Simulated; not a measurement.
# Lattice dynamics of CmAs (Fm-3m), part 2 of 2

Wanted: phonon frequencies of CmAs (Fm-3m) and what follows from them.

DFT PBEsol, scalar-relativistic, plane waves, PAW.

So far. Step 5 (The orders compared): The start carried on is the ferromagnetic one. Step 7 (Tight relaxation): The forces vanish by symmetry. The volume is held at 25.69 Å³/atom, so a pressure of -2.86 GPa remains at this level.

In doubt: an open 5f shell, unless half filled, can sit in one of many states, so energies may not be the lowest and differences between runs may mislead.

### 8. Modes at Γ

The zone centre comes first: it holds the modes that light can see, as far as symmetry allows. No field response is asked, since the mesh shows no gap.

Input file input.yaml:

```yaml
crystal:
  lattice:
    - [0.0, 2.9505, 2.9505]
    - [2.9505, 0.0, 2.9505]
    - [2.9505, 2.9505, 0.0]
  atoms:
    - { symbol: Cm, position: [0.5, 0.5, 0.5], spin: 7.36 }
    - { symbol: As, position: [0.0, 0.0, 0.0] }
kpoints:
  mp_grid: { grid: [12, 12, 12] }
hamiltonian:
  xc: pbesol
scf:
  occupations: { method: gaussian, width: 0.15 }
output:
  eigenvalues: true
  populations: true
magnetization:
  spin_polarized: true
phonons:
  method: dfpt
```

Run with:

```bash
dft run input.yaml --threads 4 --pin off --max-ram 16384MiB --backend cpu --events-out ev --progress --plain --runs-dir out
```

Numbers of over 12 decimals in the logs are rounded to 6 here.

The log of the run:

```text
[...]
Crystal: 2 atoms, lattice volume = 51.371 Å³
Basis set: ecut = 420 eV, 965 PW (Γ), exchange–correlation on 60×60×60 points (8 copies of the dense FFT grid, shifted against one another)
Bands: 25, of which v1, the nominal top of the filled ones, is band 17 counted from 1 (16 counted from 0)
Symmetry: 48 space group operations
[...]
k-points: 72 of 1728
[...]
Starting moments: Σ|m| = 7.36 μB on 1 of 2 sites
[...]
SCF 1 converged in 12 iterations: F = -20809.462754 eV  dr2 = 1.12e-9
[...]
a single point of the input's cell can leave the moments in the input for a lower state (scf.lower_state_search): this run first made a single point of its cell. This run's own SCFs start from the density of the state that the single point found, with the moments in the input. The single point stayed on the moments in the input.
k-points: 163 of 1728 (irreducible under 8 space group operations, time reversal used)
[...]
Stability of the state it starts from, as read at its close in the collinear treatment: not read negative (Ritz values of 1 − χ₀K, real part plus size of imaginary part, from 1.0 to 1.1, by its mixing steps under the symmetry group of the SCF that read it); its run was given moments
Starting moments: Σ|m| = 7.36 μB on 1 of 2 sites; this step starts from the density that it was given
iter 1 solved again at ethr=4.65e-8 eV; its pass at ethr=3.10e-3 eV (dr2=1.53e-5 eV) is discarded
SCF iter   1: F=—  HF=-20809.462754 eV  |F-HF|=—  |Δ(HF+E_count)|=         —  Δρ=6.28e-7 (↑6.28e-7 ↓6.00e-7)  dr2=9.43e-10  dr2_m=5.03e-11  M=6.959 μB ∫|m|=7.131 μB  β_m=0.65  ethr=4.65e-8  ⟨swp⟩=3.1  Hψ=53800  notcnv=0
eigensolver tolerance schedule: the retry pair's looser diagonalisation over-reported the residual by 16251.16 of it (diagonalisation noise at 0.32 of the residual, at the tolerance the schedule requests for it); recorded, not acted on — ethr = c·dr2/N_el stays at c = 1.0e-1
[...]
SCF iter   2: F=—  HF=-20809.462754 eV  |F-HF|=—  |Δ(HF+E_count)|=   2.25e-7  Δρ=3.87e-7 (↑2.52e-7 ↓3.87e-7)  dr2=2.50e-10  dr2_m=6.75e-12  M=6.959 μB ∫|m|=7.131 μB  β_m=0.47  ethr=2.86e-12  ⟨swp⟩=3.1  Hψ=17605  notcnv=0
[...]
SCF iter   5: F=-20809.462754 eV  HF=-20809.462754 eV  |F-HF|=3.64e-12  |Δ(HF+E_count)|=    0.00e0  Δρ=7.60e-8 (↑3.80e-8 ↓7.60e-8)  dr2=3.12e-12  dr2_m=6.49e-13  M=6.959 μB ∫|m|=7.131 μB  ethr=1.00e-12  ⟨swp⟩=3.6  Hψ=28457  notcnv=0
SCF 2 converged in 5 iterations: F = -20809.462754 eV  dr2 = 3.12e-12
DFPT response loops at Γ: preconditioner auto → Kerker (q_TF=auto, 2.534 Å⁻¹) (partly filled bands, converged f_vac=0.000); β = 1.00, the filter's whole step (`scf.mixing.beta` (0.30) is not read by the response loops under this deck's `scf.mixing.preconditioner`; to damp them name `kerker` or `kerker_dos`, under which they read `scf.mixing.beta`, and type it under 1.00, their step now; both keys bind the ground state too); Broyden in place of MSR1
SCF converged after 5 iterations
Magnetization: 6.9590 μB (19.9795 up, 13.0205 down)
Absolute magnetization: 7.1277 μB (∫|ρ↑−ρ↓|, with the PAW one-centre terms)
[...]
Per-site moments (μB) at R_I (Å): [(6.688880, 1.217081), (-0.080632, 1.217081)]
Free energy (F): -20809.462754 eV
[...]
Internal energy: -20809.458515 eV  (E = F + TS)
E sigma→0 (E₀):  -20809.460635 eV
Entropy (-TS):   -0.004239 eV (-2.120 meV/atom)
Fermi energy:    12.955961 eV
[...]
--- Band table (eV; the first three rows and the last of 326) ---
  k-point 0 ↑: bands = [... 13 lower, 10.0891, 10.3158, 10.3158, 10.3158, 13.9927, 13.9927, 13.9927, 14.0658, ... 4 higher]
  k-point 1 ↑: bands = [... 13 lower, 10.0949, 10.3013, 10.3013, 10.3164, 12.9807, 13.3331, 13.3331, 14.2389, ... 4 higher]
  k-point 2 ↑: bands = [... 13 lower, 10.1111, 10.2649, 10.2649, 10.3178, 11.8642, 12.5068, 12.5068, 14.5779, ... 4 higher]
  k-point 162 ↓: bands = [... 13 lower, 13.7102, 13.7102, 13.9518, 13.9518, 14.0465, 14.0965, 14.2574, 16.7965, ... 4 higher]
--- Phonons (Γ-DFPT): 2 representative perturbations + reference, on 163 of 1728 k-points (Σ response iterations 6) ---
  k mesh reduced under 8 symmetry operations, with k and −k counted as one. Each operation leaves every solved perturbation unchanged. A smaller set is not used because it would not reduce the number of displacements times k-points to solve
  ASR residual: 1.223e-4 → 0.000e0 eV/Å²; symmetrization residual: 5.365e-6 eV/Å²
  ASR residual per site (eV/Å²): 1.22e-4 4.66e-5
  Γ frequencies (cm⁻¹): 0.00 0.00 0.00 141.65 141.65 141.65
  non-analytic LO–TO correction: not included (Born effective charges unavailable; polar crystals: no LO–TO splitting at Γ)
--- Löwdin populations: 2 sites ---
  site symbol       q [e]    m [muB]
     0     Cm     17.7583     7.0970
     1     As     15.2079    -0.1462
  spilling = 0.001023 (of n_electrons = 33.000000)
```

Elapsed: 29 s, on 4 threads of Arm Neoverse V2, shared host; peak memory 1.3 GiB; 1.8 min of CPU time.

Numbers from this step:

| Quantity | Value |
| --- | --- |
| sum-rule residual before enforcement | 1.22e-4 eV/Å² |
| point group | m-3m |
| highest optical mode at the zone centre (no LO-TO term) | 141.7 cm⁻¹ |
| lowest optical zone-centre mode | 141.7 cm⁻¹ |

Patterns of degenerate modes are one choice out of their space. The modes at Γ (shares of kinetic energy by element, %):

```csv
mode,frequency (cm⁻¹),symmetry,Cm %,As %
1,0.0,acoustic,77,23
2,0.0,acoustic,77,23
3,0.0,acoustic,77,23
4,141.7,T1u,23,77
5,141.7,T1u,23,77
6,141.7,T1u,23,77
```

Displacements in mode 6 (141.7 cm⁻¹), the largest set to 1:
```
Cm1  0.00  0.00 -0.30
As2  0.00  0.00  1.00
```

Before it was imposed, the acoustic sum rule was missed by 1.2e-4 eV/Å². Small misses are needed for a sound result but don't prove that mesh and cutoff are converged. The lowest optical mode is real, 142 cm⁻¹.

### 9. Response at finite wavevector

Stability and thermal properties need the whole zone. Linear response on a 4×4×4 q mesh gives force constants as far as a supercell of that size would.

Edit input.yaml of step 8 so:

```diff
@@ -21 +21,8 @@
   method: dfpt
+  qmesh: [4, 4, 4]
+  temperatures: { t_max: 400, t_step: 50 }
+  qpath:
+    path:
+      - [[0.0, 0.0, 0.0], [0.5, 0.0, 0.5], [0.625, 0.25, 0.625]]
+      - [[0.375, 0.375, 0.75], [0.0, 0.0, 0.0], [0.5, 0.5, 0.5], [0.5, 0.25, 0.75], [0.5, 0.0, 0.5]]
+    npoints: 10
```

The log of the run:

```text
[...]
Crystal: 2 atoms, lattice volume = 51.371 Å³
Basis set: ecut = 420 eV, 965 PW (Γ), exchange–correlation on 60×60×60 points (8 copies of the dense FFT grid, shifted against one another)
Bands: 25, of which v1, the nominal top of the filled ones, is band 17 counted from 1 (16 counted from 0)
Symmetry: 48 space group operations
[...]
k-points: 72 of 1728
[...]
Starting moments: Σ|m| = 7.36 μB on 1 of 2 sites
[...]
SCF 1 converged in 12 iterations: F = -20809.462754 eV  dr2 = 1.12e-9
[...]
SCF iter   6: F=-20809.462754 eV  HF=-20809.462754 eV  |F-HF|=3.64e-12  |Δ(HF+E_count)|=  7.28e-12  Δρ=1.47e-8 (↑1.11e-8 ↓1.47e-8)  dr2=2.62e-13  dr2_m=5.17e-15  M=6.959 μB ∫|m|=7.131 μB  ethr=1.00e-12  ⟨swp⟩=3.0  Hψ=12438  notcnv=0
SCF 2 converged in 6 iterations: F = -20809.462754 eV  dr2 = 2.62e-13
[...]
SCF iter   3: F=-20809.462754 eV  HF=-20809.462754 eV  |F-HF|=3.64e-12  |Δ(HF+E_count)|=  3.64e-12  Δρ=1.11e-7 (↑2.96e-8 ↓1.11e-7)  dr2=2.11e-12  dr2_m=1.78e-12  M=6.959 μB ∫|m|=7.131 μB  ethr=1.00e-12  ⟨swp⟩=1.8  Hψ=8200  notcnv=0
SCF 3 converged in 3 iterations: F = -20809.462754 eV  dr2 = 2.11e-12
phonons: the bands overlap, so this run is a metal and interpolates without the dipole-dipole term. If the crystal is really an insulator or semiconductor, its LO-TO splitting is missing
NSCF: frozen V_eff on 72 k-points
[...]
DFPT response loops at q = (0, 0, 0) (fractional): preconditioner auto → Kerker (q_TF=auto, 2.534 Å⁻¹) (partly filled bands, converged f_vac=0.000); β = 1.00, the filter's whole step (`scf.mixing.beta` (0.30) is not read by the response loops under this deck's `scf.mixing.preconditioner`; to damp them name `kerker` or `kerker_dos`, under which they read `scf.mixing.beta`, and type it under 1.00, their step now; both keys bind the ground state too); Broyden in place of MSR1
[...]
SCF converged after 6 iterations
Magnetization: 6.9590 μB (19.9795 up, 13.0205 down)
Absolute magnetization: 7.1277 μB (∫|ρ↑−ρ↓|, with the PAW one-centre terms)
[...]
Per-site moments (μB) at R_I (Å): [(6.688880, 1.217081), (-0.080632, 1.217081)]
Free energy (F): -20809.462754 eV
[...]
Internal energy: -20809.458515 eV  (E = F + TS)
E sigma→0 (E₀):  -20809.460635 eV
Entropy (-TS):   -0.004239 eV (-2.120 meV/atom)
Fermi energy:    12.955961 eV
[...]
--- Band table (eV; the first three rows and the last of 144) ---
  k-point 0 ↑: bands = [... 13 lower, 10.0891, 10.3158, 10.3158, 10.3158, 13.9927, 13.9927, 13.9927, 14.0658, ... 4 higher]
  k-point 1 ↑: bands = [... 13 lower, 10.0949, 10.3013, 10.3013, 10.3164, 12.9807, 13.3331, 13.3331, 14.2389, ... 4 higher]
  k-point 2 ↑: bands = [... 13 lower, 10.1111, 10.2649, 10.2649, 10.3178, 11.8642, 12.5068, 12.5068, 14.5779, ... 4 higher]
  k-point 71 ↓: bands = [... 13 lower, 13.7102, 13.7102, 13.9518, 13.9518, 14.0465, 14.0965, 14.2574, 16.7965, ... 4 higher]
--- Phonons (Γ-DFPT): 2 representative perturbations + reference (Σ response iterations 6) ---
  ASR residual: 2.442e-5 → 0.000e0 eV/Å²; symmetrization residual: 5.210e-6 eV/Å²
  ASR residual per site (eV/Å²): 2.44e-5 5.81e-6
  Γ frequencies (cm⁻¹): 0.00 0.00 0.00 141.65 141.65 141.65
--- Phonons (arbitrary-q DFPT): 8 irreducible q on the 4×4×4 mesh ---
  q = [0.0000, 0.0000, 0.0000] (star 1, of the zone-centre solve; hermiticity 2.46e-6, symmetrization 2.88e-11): -0.00 -0.00 -0.00 141.65 141.65 141.65
  q = [0.0000, 0.0000, 0.2500] (star 8, 2 solved perturbations on 936 of 1728 k-point pairs; hermiticity 9.23e-7, symmetrization 2.43e-12): 52.39 52.39 74.62 143.52 143.52 170.27
[...]
q = [0.0000, 0.2500, 0.2500] (star 6, 4 solved perturbations in 1608 linear systems a pass and spin channel, the states on 510 of 1728 k-point pairs; hermiticity 6.09e-7, symmetrization 1.25e-12): 42.11 42.11 85.99 146.45 146.45 160.67
[...]
sum rule: each row above includes the acoustic sum rule's correction from the zone centre's row sums; it moved no ω² by more than (0.16 cm⁻¹)²
  mesh force constants: q→R imaginary residual 3.52e-18; ASR residual 2.442e-5 → 0.000e0 eV/Å²; symmetrization residual 4.441e-15 eV/Å²
  interpolated dispersion: 62 rows × 6 modes
  density of states and harmonic sums: on the 20×20×20 q-mesh, interpolated from the force constants of a 4×4×4 supercell (no non-analytic term)
  largest difference from the sums on the solved wave vectors: F 4.24e-3 eV, S 1.46e-5 and C_V 4.01e-6 eV/K
  zero-point energy: 0.042123 eV/cell   skipped modes (ω ≤ 0): 3   left out of the sums: 6.25e-5 of the cell's modes: C_V's classical limit lies that fraction below 3 k_B per atom; for a crystal, a wire or a layer, F and S can be off by more, and a phonons.interpolated_qmesh denser along its periods is the remedy for the sampling
--- Löwdin populations: 2 sites ---
  site symbol       q [e]    m [muB]
     0     Cm     17.7583     7.0970
     1     As     15.2079    -0.1462
  spilling = 0.001023 (of n_electrons = 33.000000)
```

The job ended after 15 min (4 threads; peak memory 7.8 GiB; 57 min of CPU time).

Numbers from this step:

| Quantity | Value |
| --- | --- |
| sum-rule residual before enforcement | 2.44e-5 eV/Å² |
| lowest frequency on the path | 0 cm⁻¹ |
| highest frequency on the path or at a solved wavevector | 174.2 cm⁻¹ |
| mean frequency | 113.2 cm⁻¹ |
| Debye temperature (second moment) | 224 K |
| logarithmic mean frequency | 104.1 cm⁻¹ |
| lowest mode on the q mesh (acoustic modes at Γ apart) | 42.11 cm⁻¹ |
| zero-point energy per atom | 21.06 meV |
| heat capacity at 300 K | 24.26 J/(mol atoms K) |
| vibrational entropy at 300 K | 42.60 J/(mol atoms K) |
| edges of the widest gap between branches, on path and mesh | 117.3, 141.6 cm⁻¹ |

Frequencies (cm⁻¹) solved at each irreducible wavevector; negative means imaginary. Frequencies by wavevector, by row:

```csv
q in reciprocal lattice units,star,mode 1,mode 2,mode 3,mode 4,mode 5,mode 6
0 0 0,1,0,0,0,141.7,141.7,141.7
0 0 0.25,8,52.4,52.4,74.6,143.5,143.5,170.3
0 0 -0.5,4,74,74,117.3,144.8,144.8,169.3
0 0.25 0.25,6,42.1,42.1,86,146.4,146.4,160.7
0 0.25 -0.5,24,69,75.4,94,144.8,151.7,162.9
0 0.25 -0.25,12,58.5,74.3,102.7,145.7,154.1,164.9
0 -0.5 -0.5,3,60.7,60.7,78.5,144.7,144.7,156.5
0.25 -0.5 -0.25,6,71.2,71.2,91.8,154.6,154.6,155.3
```

Interpolated from a 4×4×4 q mesh. Phonon branches along the path, in cm⁻¹:

```csv
point,branch 1,branch 2,branch 3,branch 4,branch 5,branch 6
Γ,0,0,0,142,142,142
halfway,42,42,86,146,146,161
X,61,61,79,145,145,156
halfway,65,69,78,145,150,156
U,73,74,87,145,156,159
jump to K,73,74,87,145,156,159
halfway,48,64,88,144,151,167
Γ,0,0,0,142,142,142
halfway,52,52,75,144,144,170
L,74,74,117,145,145,169
halfway,75,75,103,146,151,165
W,71,71,92,155,155,155
halfway,64,77,78,149,150,156
X,61,61,79,145,145,156
```

The phonon branches as a text plot (rows in cm⁻¹):

```
    171 |                       *           *********
    163 |      *           ***** *         *         ****
    156 |   *** ****************  **      *             *********
    149 |  * *******  **    *********    *        *******   ****
    142 |****       ********    *********************           *
    134 |
    127 |
    120 |                                        **
    113 |                                       *  **
    105 |                   ***                *     **
     98 |                  *   *              *        **
     91 |       ****            *                        ***
     83 |      *    *    **                  *              **
     76 |    **      **********  *          *   *********   *****
     69 |              *** **  *              **         *****
     62 |   *       ****     ** * **       * *                ***
     54 |        ***           * *          *
     47 |       *               * **      **
     40 |  *   *                 *  *
     33 |    **                   ***    **
     25 | * *                       *    *
     18 |  *                         *  *
     11 | *                          *  *
      4 |*                            **
         Γ           X  U|K            Γ         L        W     X
```

The phonon density of states has structure finer than the step of the table below, so its rows give means over 10 cm⁻¹, whole bins alone (the curve runs from 1 to 175 cm⁻¹). Peaks (cm⁻¹: height): 75.0: 0.156, 145.0: 0.332.

Tetrahedra on a 20×20×20 mesh, mean over bins of 2 cm-1. Interpolated from a 4×4×4 q mesh. The phonon density of states by wavenumber; means over each step:

wavenumber (cm⁻¹), phonon density of states (1/cm⁻¹/cell) and a bar:
```
       10      0.000 
       20      0.002 
       30      0.005 #
       40      0.011 ##
       50      0.022 ####
       60      0.046 #########
       70      0.091 ##################
       80      0.044 #########
       90      0.035 #######
      100      0.034 #######
      110      0.010 ##
      120      0.000 
      130      0.000 
      140      0.045 #########
      150      0.151 ##############################
      160      0.067 #############
      170      0.037 #######
```

Phonopy on the run's constants, 17x17x17 mesh, Gaussian sigma 2.0 cm-1. Interpolated from a 4×4×4 q mesh. The partial phonon density of states by wavenumber; read off at these points; values in 1/cm⁻¹/cell:

```csv
wavenumber (cm⁻¹),As,Cm
-5.0,0,0
0.0,3.0e-5,9.0e-5
5.0,0,0
10.0,7.6e-5,2.6e-4
15.0,2.4e-4,8.1e-4
20.0,3.4e-4,0.00123
25.0,7.5e-4,0.00274
30.0,8.4e-4,0.00323
35.0,0.00150,0.00613
40.0,0.00219,0.00945
45.0,0.00269,0.0128
50.0,0.00350,0.0179
55.0,0.00466,0.0267
60.0,0.00614,0.0398
65.0,0.00711,0.0548
70.0,0.00696,0.0761
75.0,0.00619,0.112
80.0,0.00195,0.0259
85.0,0.00176,0.0192
90.0,0.00180,0.0312
94.1,0.00223,0.0432
95.0,0.00219,0.0408
100.0,0.00169,0.0320
105.0,0.00103,0.0215
110.0,4.6e-4,0.00882
115.0,1.1e-4,0.00340
120.0,3.1e-6,1.9e-4
125.0,0,0
130.0,0,0
135.0,2.0e-5,6.7e-6
140.0,0.0132,0.00202
145.0,0.184,0.0180
150.0,0.120,0.0138
155.0,0.0701,0.00885
160.0,0.0584,0.00418
165.0,0.0651,0.00423
170.0,0.0340,0.00277
175.0,0.00431,5.1e-4
180.0,1.8e-5,4.6e-6
```

Second derivatives of the energy by pair, one row for each kind of neighbour of each atom listed. Each entry sums the pair over the periodic images of the supercell that the q mesh stands for, and in a polar crystal it holds the long-range dipole part too. Force constants by pair, by row:

```csv
atom,neighbour,distance (Å),third of the trace (eV/Å²),along the pair's line (eV/Å²)
Cm1,itself,0,6.728,–
Cm1,As,2.95,-0.8014,-1.77
Cm1,Cm,4.173,-0.1407,-0.8075
Cm1,As,5.11,-0.0237,0.0142
Cm1,Cm,5.901,-0.1375,-0.394
Cm1,As,6.598,0.0334,0.1194
Cm1,Cm,7.227,0.0081,0.0124
As2,itself,0,6.005,–
As2,Cm,2.95,-0.8014,-1.77
As2,As,4.173,-0.0657,-0.3182
As2,Cm,5.11,-0.0237,0.0142
As2,As,5.901,-0.1127,-0.3072
As2,Cm,6.598,0.0334,0.1194
As2,As,7.227,3.00e-4,-0.0122
```

Harmonic thermodynamic functions per atom, from the density of states. Interpolated from a 4×4×4 q mesh. Thermodynamic functions, by row:

```csv
T (K),F_vib (meV/atom),S (J/mol-atom/K),C_V (J/mol-atom/K)
0,21.06,0,0
50,19.98,6.576,11.72
100,13.6,17.7,19.78
200,-13.32,32.91,23.45
300,-52.76,42.6,24.26
400,-100.7,49.63,24.55
```

Harmonic mean-square displacement, third of the trace. Interpolated from a 4×4×4 q mesh. Mean square displacements, by row:

```csv
T (K),Cm1 U_eq (Å²),As2 U_eq (Å²)
0,9.40e-4,0.00169
100,0.00225,0.0027
300,0.00634,0.00678
600,0.0126,0.0133
```

Symmetry leaves 8 wavevectors to solve. The lowest mode among them, the acoustic zeros apart, lies at q = (0, 0.25, 0.25) and is real, 42.1 cm⁻¹.

### 10. What came out

```
space group (within 0.01 Å)                             : Fm-3m
volume per atom                                         : 25.7 Å³
electronic character                                    : no gap on this mesh
highest optical mode at the zone centre (no LO-TO term) : 142 cm⁻¹
lowest optical zone-centre mode                         : 142 cm⁻¹
lowest mode on the q mesh (acoustic modes at Γ apart)   : 42.1 cm⁻¹
highest frequency on the path or at a solved wavevector : 174 cm⁻¹
zero-point energy per atom                              : 21.1 meV
heat capacity at 300 K                                  : 24.3 J/(mol atoms K)
vibrational entropy at 300 K                            : 42.6 J/(mol atoms K)
Debye temperature (second moment)                       : 224 K
imaginary modes on the 4×4×4 q mesh                     : none
net magnetic moment of the cell as run                  : 6.96 μB
```

What this shows: The structure is a minimum as far as tested: no mode is imaginary at the 8 irreducible wavevectors of the 4×4×4 mesh, and the softest away from the acoustic zeros lies at 42 cm⁻¹. The optical modes at Γ form one degenerate level at 142 cm⁻¹. The highest mode in this list at Γ, 141.7 cm⁻¹, is mostly motion of As (77 % of the kinetic energy). On the path and the mesh, the widest gap between branches runs from 117 to 142 cm⁻¹. The volume was held at that of the database entry and not relaxed, so the modes belong to a cell under -2.86 GPa at this level. The magnetic start carried on was not the lowest tried: another (antiferromagnetic, q = (0.5, 0.5, 0)) ended 0.5 meV/atom lower in single points. The magnetic state is the one that the run reached from its starting moments; a lower one was not ruled out. With no gap, or one that is small against the smearing, the frequencies hang on the k mesh and the smearing, most of all near Kohn anomalies. Spin-orbit coupling is left out, which can matter for the heavy elements here. These are harmonic frequencies at zero temperature: anharmonic shifts, linewidths and thermal expansion are left out.

[Logs are printed without paths, hosts, clocks, repeated set-up lines and the standing remarks that a program may print on its own settings, such as how far it seeks lower states.]

[Hosts, paths, dates, database ids (printed as entryN), source tags and the programs' standing remarks are cut or masked in the printed files.]
